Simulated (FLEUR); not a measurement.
## Mn3InC: which magnetic order is lowest

Aim: find out whether Mn3InC carries moments, and which collinear order costs least.

Calculated with FLEUR MaX-R8.1; PBE; all-electron FLAPW, Dirac cores, scalar-relativistic bands.

## Step 1: The starting structure

It takes space group Pm-3m (No. 221, cubic). The conventional cell has a = 3.949 Å, b = 3.949 Å, c = 3.949 Å, α = 90.00°, β = 90.00°, γ = 90.00°. Nearest to Mn lie 2 C at 1.97 Å and 8 Mn at 2.79 Å and 4 In at 2.79 Å. Nearest to In lie 12 Mn at 2.79 Å. Nearest to C lie 6 Mn at 1.97 Å. Farther neighbours are not listed.

Coordinates:

```
Mn In C
1.0
     3.94867    0.00000    0.00000
     0.00000    3.94867    0.00000
     0.00000    0.00000    3.94867
Mn In C
3 1 1
Direct
  0.50000 0.00000 0.00000
  0.00000 0.00000 0.50000
  0.00000 0.50000 0.00000
  0.50000 0.50000 0.50000
  0.00000 0.00000 0.00000
```

The cell comes from a database of computed structures and need not be the stable phase.

## Step 2: Run 1 (ferro +++)

The parallel start comes first: it shows whether parallel moments hold.

inpgen writes inp.xml from crystal.txt; cutoffs, mixing, functional, smearing and local orbitals are then set in the file. The k list default-1 (kpts.xml, not shown) is a Γ-centred 8×8×8 mesh; where the ranks do not divide the number of points, some are split in two of half the weight.

inp.xml reads:

```
<?xml version="1.0" encoding="UTF-8" standalone="no"?>
<fleurInput fleurInputVersion="0.39">
   <comment>
      Mn3InC
   </comment>
   <calculationSetup>
      <cutoffs Kmax="4.4" Gmax="13.2" GmaxXC="13.2" numbands="0"/>
      <scfLoop itmax="90" minDistance="0.00002" maxIterBroyd="15" imix="Anderson" alpha="0.05" precondParam="0.0" spinf="2.0" sdNocoIR="T"/>
      <coreElectrons ctail="T" frcor="F" kcrel="0" coretail_lmax="0"/>
      <xcFunctional name="pbe" relativisticCorrections="F"/>
      <magnetism jspins="2"/>
      <soc l_soc="F" theta="0.0" phi="0.0" spav="F"/>
      <expertModes spex="0" secvar="F"/>
      <geometryOptimization l_f="F" forcealpha="1.0" forcemix="BFGS" epsdisp="0.00001" epsforce="0.00001"/>
      <ldaU l_linMix="F" mixParam="0.05" spinf="1.0"/>
   </calculationSetup>
   <cell>
      <bzIntegration valenceElectrons="62.0" mode="hist" fermiSmearingEnergy="0.00183747">
         <kPointListSelection listName="default-1"/>
         <xi:include xmlns:xi="http://www.w3.org/2001/XInclude" href="kpts.xml"> </xi:include>
      </bzIntegration>
      <xi:include xmlns:xi="http://www.w3.org/2001/XInclude" href="sym.xml"> </xi:include>
      <bulkLattice scale="1.0">
         <bravaisMatrix>
            <row-1>    7.4618954077936586     0.0000000000000000     0.0000000000000000</row-1>
            <row-2>    0.0000000000000000     7.4618954077936586     0.0000000000000000</row-2>
            <row-3>    0.0000000000000000     0.0000000000000000     7.4618954077936586</row-3>
         </bravaisMatrix>
      </bulkLattice>
   </cell>
   <atomSpecies>
      <species name="Manganese 3.502" element="Mn" atomicNumber="25">
         <mtSphere radius="2.32" gridPoints="767" logIncrement="0.016"/>
         <atomicCutoffs lmax="8" lnonsphr="6"/>
         <electronConfig flipSpins="F">
            <coreConfig>(1s1/2) (2s1/2) (2p1/2) (2p3/2)</coreConfig>
            <valenceConfig>(3s1/2) (3p1/2) (3p3/2) (4s1/2) (3d3/2) (3d5/2)</valenceConfig>
            <stateOccupation state="(3d3/2)" spinUp="1.251" spinDown="0.749"/>
            <stateOccupation state="(3d5/2)" spinUp="3.0" spinDown="0.0"/>
         </electronConfig>
         <energyParameters s="4" p="4" d="3" f="4"/>
         <lo type="SCLO" l="0" n="3" eDeriv="0"/>
         <lo type="SCLO" l="1" n="3" eDeriv="0"/>
      </species>
      <species name="Indium (In)" element="In" atomicNumber="49">
         <mtSphere radius="2.8" gridPoints="925" logIncrement="0.014"/>
         <atomicCutoffs lmax="10" lnonsphr="8"/>
         <electronConfig flipSpins="F">
            <coreConfig>(1s1/2) (2s1/2) (2p1/2) (2p3/2) (3s1/2) (3p1/2) (3p3/2) (4s1/2) (3d3/2) (3d5/2) (4p1/2) (4p3/2)</coreConfig>
            <valenceConfig>(5s1/2) (4d3/2) (4d5/2) (5p1/2) (5p3/2)</valenceConfig>
            <stateOccupation state="(5p1/2)" spinUp="0.166667" spinDown="0.166667"/>
            <stateOccupation state="(5p3/2)" spinUp="0.333333" spinDown="0.333333"/>
         </electronConfig>
         <energyParameters s="5" p="5" d="5" f="4"/>
         <lo type="SCLO" l="2" n="4" eDeriv="0"/>
      </species>
      <species name="Carbon (C)" element="C" atomicNumber="6">
         <mtSphere radius="1.31" gridPoints="433" logIncrement="0.023"/>
         <atomicCutoffs lmax="6" lnonsphr="4"/>
         <electronConfig flipSpins="F">
            <coreConfig>(1s1/2)</coreConfig>
            <valenceConfig>(2s1/2) (2p1/2) (2p3/2)</valenceConfig>
            <stateOccupation state="(2p1/2)" spinUp="0.333333" spinDown="0.333333"/>
            <stateOccupation state="(2p3/2)" spinUp="0.666667" spinDown="0.666667"/>
         </electronConfig>
         <energyParameters s="2" p="2" d="3" f="4"/>
      </species>
   </atomSpecies>
   <atomGroups>
      <atomGroup species="Manganese 3.502">
         <relPos label="                   1">1.000/2.000 .0000000000 .0000000000</relPos>
         <relPos label="                   2">.0000000000 .0000000000 1.000/2.000</relPos>
         <relPos label="                   3">.0000000000 1.000/2.000 .0000000000</relPos>
         <force calculate="T" relaxXYZ="TTT"/>
      </atomGroup>
      <atomGroup species="Indium (In)">
         <relPos label="                   4">1.000/2.000 1.000/2.000 1.000/2.000</relPos>
         <force calculate="T" relaxXYZ="TTT"/>
      </atomGroup>
      <atomGroup species="Carbon (C)">
         <relPos label="                   5">.0000000000 .0000000000 .0000000000</relPos>
         <force calculate="T" relaxXYZ="TTT"/>
      </atomGroup>
   </atomGroups>
   <output dos="F" band="F" slice="F">
      <bandDOS minEnergy="-.5*Htr" maxEnergy="0.5*Htr" sigma="0.015" storeEVData="T"/>
      <plotting iplot="0" polar="F">
         <plot TwoD="T" vec1="  1.0  0.0  0.0" vec2="  0.0  1.0  0.0" vec3="  0.0  0.0  1.0" zero="  0.0  0.0  0.0" file="plot"/>
      </plotting>
      <moessbauerParams electricFieldGradient="F" isomerShift="F" coreHyperfine="F" valenceHyperfine="F"/>
   </output>
</fleurInput>
```

crystal.txt reads:

```
Mn3InC
&input film=F cartesian=F /
3.94866500000  0.00000000000  0.00000000000
0.00000000000  3.94866500000  0.00000000000
0.00000000000  0.00000000000  3.94866500000
1.8897261246
1.0 1.0 1.0

5
25 0.50000000000  0.00000000000  0.00000000000 : 3.502
25 0.00000000000  0.00000000000  0.50000000000 : 3.502
25 0.00000000000  0.50000000000  0.00000000000 : 3.502
49 0.50000000000  0.50000000000  0.50000000000
6 0.00000000000  0.00000000000  0.00000000000

&kpt div1=8 div2=8 div3=8 gamma=T /
```

On the command line:

```bash
> OMP_NUM_THREADS=1 inpgen -f crystal.txt > inpgen.log  # inp.xml is then edited as shown
> OMP_NUM_THREADS=1 mpirun -n 8 fleur_MPI > fleur.log
```

Log:

```text
Welcome to FLEUR        (www.flapw.de)
      MaX-Release 8.1          (www.max-centre.eu)

 ========== k-point set info ==========
 Selected k-point list: default-1
 k-point list type: mesh
 0 x 0 x 0
 Number of k points: 40

 ------------Calculation Setup---------------------------
 Number of MPI-tasks      :            8
 Number of PE/node        :            8
 Number of OMP-threads    :            1
 k-points in parallel     :            8
 pe's per k-point         :            1
 No of k-point loops      :            5
 Eigenvalue solver        :       lapack
 Number of basis functions:          674
 Approximate size of matrices (H+S) per k-point:         0.007 GB
 --------------------------------------------------------
Nuclear radius smaller than smallest radial mesh point for atom type 3 -- skipping its core isomer shift
 Iteration:     1   Distance:      20.95895062 me/bohr^3
Nuclear radius smaller than smallest radial mesh point for atom type 3 -- skipping its core isomer shift
 Iteration:     2   Distance:      17.59715629 me/bohr^3
Nuclear radius smaller than smallest radial mesh point for atom type 3 -- skipping its core isomer shift
 Iteration:     3   Distance:       9.28499871 me/bohr^3
Nuclear radius smaller than smallest radial mesh point for atom type 3 -- skipping its core isomer shift
 Iteration:     4   Distance:       8.36021903 me/bohr^3
Nuclear radius smaller than smallest radial mesh point for atom type 3 -- skipping its core isomer shift
 Iteration:     5   Distance:       6.47050964 me/bohr^3
Nuclear radius smaller than smallest radial mesh point for atom type 3 -- skipping its core isomer shift
 Iteration:     6   Distance:       6.44160370 me/bohr^3
Nuclear radius smaller than smallest radial mesh point for atom type 3 -- skipping its core isomer shift
 Iteration:     7   Distance:       4.12402971 me/bohr^3
Nuclear radius smaller than smallest radial mesh point for atom type 3 -- skipping its core isomer shift
 Iteration:     8   Distance:       4.49583716 me/bohr^3
Nuclear radius smaller than smallest radial mesh point for atom type 3 -- skipping its core isomer shift
 Iteration:     9   Distance:       4.71237034 me/bohr^3
Nuclear radius smaller than smallest radial mesh point for atom type 3 -- skipping its core isomer shift
 Iteration:    10   Distance:       3.95418504 me/bohr^3
Nuclear radius smaller than smallest radial mesh point for atom type 3 -- skipping its core isomer shift
[... 14 iterations left out ...]
 Iteration:    25   Distance:       0.00144741 me/bohr^3
Nuclear radius smaller than smallest radial mesh point for atom type 3 -- skipping its core isomer shift
 Iteration:    26   Distance:       0.00289994 me/bohr^3
Nuclear radius smaller than smallest radial mesh point for atom type 3 -- skipping its core isomer shift
 Iteration:    27   Distance:       0.00056041 me/bohr^3
Nuclear radius smaller than smallest radial mesh point for atom type 3 -- skipping its core isomer shift
 Iteration:    28   Distance:       0.00010279 me/bohr^3
Nuclear radius smaller than smallest radial mesh point for atom type 3 -- skipping its core isomer shift
 Iteration:    29   Distance:       0.00043983 me/bohr^3
Nuclear radius smaller than smallest radial mesh point for atom type 3 -- skipping its core isomer shift
 Iteration:    30   Distance:       0.00042904 me/bohr^3
Nuclear radius smaller than smallest radial mesh point for atom type 3 -- skipping its core isomer shift
 Iteration:    31   Distance:       0.00012143 me/bohr^3
Nuclear radius smaller than smallest radial mesh point for atom type 3 -- skipping its core isomer shift
 Iteration:    32   Distance:       0.00008171 me/bohr^3
Nuclear radius smaller than smallest radial mesh point for atom type 3 -- skipping its core isomer shift
 Iteration:    33   Distance:       0.00004360 me/bohr^3
Nuclear radius smaller than smallest radial mesh point for atom type 3 -- skipping its core isomer shift
 Iteration:    34   Distance:       0.00001301 me/bohr^3

 ********************************************************************
 Run finished successfully
 Stop message:
   all done
 ********************************************************************

--- out.xml (last complete iteration) ---
<iteration numberForCurrentRun="   34" overallNumber="   34">
         [... left out ...]
         <bandgap value="0.0000000000" units="eV"/>
         <sumValenceSingleParticleEnergies value="-31.0949225885" units="Htr"/>
         <FermiEnergy value="0.4353014643" units="Htr"/>
         <valenceDensity>
            <mtCharges spin="1">
               <mtCharge atomType="1" total="7.9982817" s="1.1533561" p="3.1893363" d="3.6318970" f="0.0180323"/>
               <mtCharge atomType="2" total="6.0421922" s="0.4689103" p="0.4938331" d="5.0254149" f="0.0391624"/>
               <mtCharge atomType="3" total="0.8641686" s="0.3229058" p="0.5319680" d="0.0083976" f="0.0007887"/>
            </mtCharges>
            <mtCharges spin="2">
               <mtCharge atomType="1" total="5.9165652" s="1.1471298" p="3.1897997" d="1.5545565" f="0.0189727"/>
               <mtCharge atomType="2" total="6.1661813" s="0.5114057" p="0.6226198" d="4.9979129" f="0.0269267"/>
               <mtCharge atomType="3" total="0.9850182" s="0.3374952" p="0.6405653" d="0.0064051" f="0.0005034"/>
            </mtCharges>
            <spinDependentCharge spin="1" total="33.9946613" interstitial="3.0934554" mtSpheres="30.9012059"/>
            <spinDependentCharge spin="2" total="28.0053387" interstitial="3.1044437" mtSpheres="24.9008950"/>
            <totalCharge value="62.0000000000"/>
         </valenceDensity>
         [... left out ...]
         <allElectronCharges>
            <spinDependentCharge spin="1" total="67.9946613" interstitial="3.0941277" mtSpheres="64.9005336"/>
            <spinDependentCharge spin="2" total="62.0053387" interstitial="3.1051268" mtSpheres="58.9002118"/>
            <totalCharge value="129.9999999761"/>
         </allElectronCharges>
         <magneticMomentsInMTSpheres units="muBohr">
            <globalMagMoment atomType="1" vec="0.00000   0.00000   2.08172"/>
            <localMagMoment atomType="1" vec="0.00000   0.00000   2.08172"/>
            <globalMagMoment atomType="2" vec="0.00000   0.00000  -0.12398"/>
            <localMagMoment atomType="2" vec="0.00000   0.00000  -0.12398"/>
            <globalMagMoment atomType="3" vec="0.00000   0.00000  -0.12085"/>
            <localMagMoment atomType="3" vec="0.00000   0.00000  -0.12085"/>
         </magneticMomentsInMTSpheres>
         <moessbauerParams unitsHFF="kG" unitsIS="e/bohr^3" unitsEFG="Htr/bohr^2">
         </moessbauerParams>
         <totalEnergy value="    -9397.3729519010" units="Htr">
            <sumOfEigenvalues value="    -5558.5732796270">
               <coreElectrons value="-5527.4783570385"/>
               <valenceElectrons value="-31.0949225885"/>
            </sumOfEigenvalues>
            <densityCoulombPotentialIntegral value="-14878.7120985708"/>
            <densityEffectivePotentialIntegral value="-15298.2709845137"/>
            <chargeDenXCDenIntegral value="-322.4987918584"/>
            <FockExchangeEnergyValence value="0.0000000000"/>
            <FockExchangeEnergyCore value="0.0000000000"/>
            <atomTypeDependentContributions atomType="1">
               <electronNucleiInteractionDifferentMTs value="4144.5981932652"/>
               <MadelungTerm value="-31.4683768203"/>
            </atomTypeDependentContributions>
            <atomTypeDependentContributions atomType="2">
               <electronNucleiInteractionDifferentMTs value="7135.8387873893"/>
               <MadelungTerm value="-17.3083235421"/>
            </atomTypeDependentContributions>
            <atomTypeDependentContributions atomType="3">
               <electronNucleiInteractionDifferentMTs value="41.0668423769"/>
               <MadelungTerm value="-4.9352922502"/>
            </atomTypeDependentContributions>
            <tkbTimesEntropy value="0.0016893104"/>
            <freeEnergy value="-9397.3746412114"/>
            <extrapolationTo0K value="-9397.3737965562"/>
         </totalEnergy>
         <densityConvergence units="me/bohr^3">
            <chargeDensity spin="1" distance="0.0000066788"/>
            <chargeDensity spin="2" distance="0.0000100456"/>
            <overallChargeDensity distance="0.0000110375"/>
            <spinDensity distance="0.0000130082"/>
         </densityConvergence>
      </iteration>
```

The job ended after 86 s (8 MPI ranks of Intel Xeon Platinum 8259CL at 2.50GHz (Skylake/Cascade Lake), shared host; peak memory 0.66 GiB).

Spin moment in the muffin-tin sphere by atom:

```csv
atom,spin moment in the muffin-tin sphere (μB)
Mn1,2.08
Mn2,2.08
Mn3,2.08
In4,-0.12
C5,-0.12
```

Numbers from this step:

```
free energy                                                       : -255715.5911 eV
program's band gap on this mesh (in a metal only a level spacing) : 0 eV
magnetization                                                     : 5.989 μB
final state                                                       : ferromagnetic, with opposed induced moments
```

After 34 cycles the largest moment stands at 2.08 μB.

(Part 1 of 3 ends here.)

[Logs and program files are shortened in this print: banners, set-up blocks, solver, clock and traceback lines can be left out without a mark of their own.]

[Logs are printed without paths, hosts, clocks, repeated set-up lines and the standing remarks that a program may print on its own settings, such as how far it seeks lower states.]

[Hosts, paths, dates, database ids (printed as entryN), source tags and the programs' standing remarks are cut or masked in the printed files.]

[Where a cell is said to come from a database of computed structures, the database is the Materials Project.]
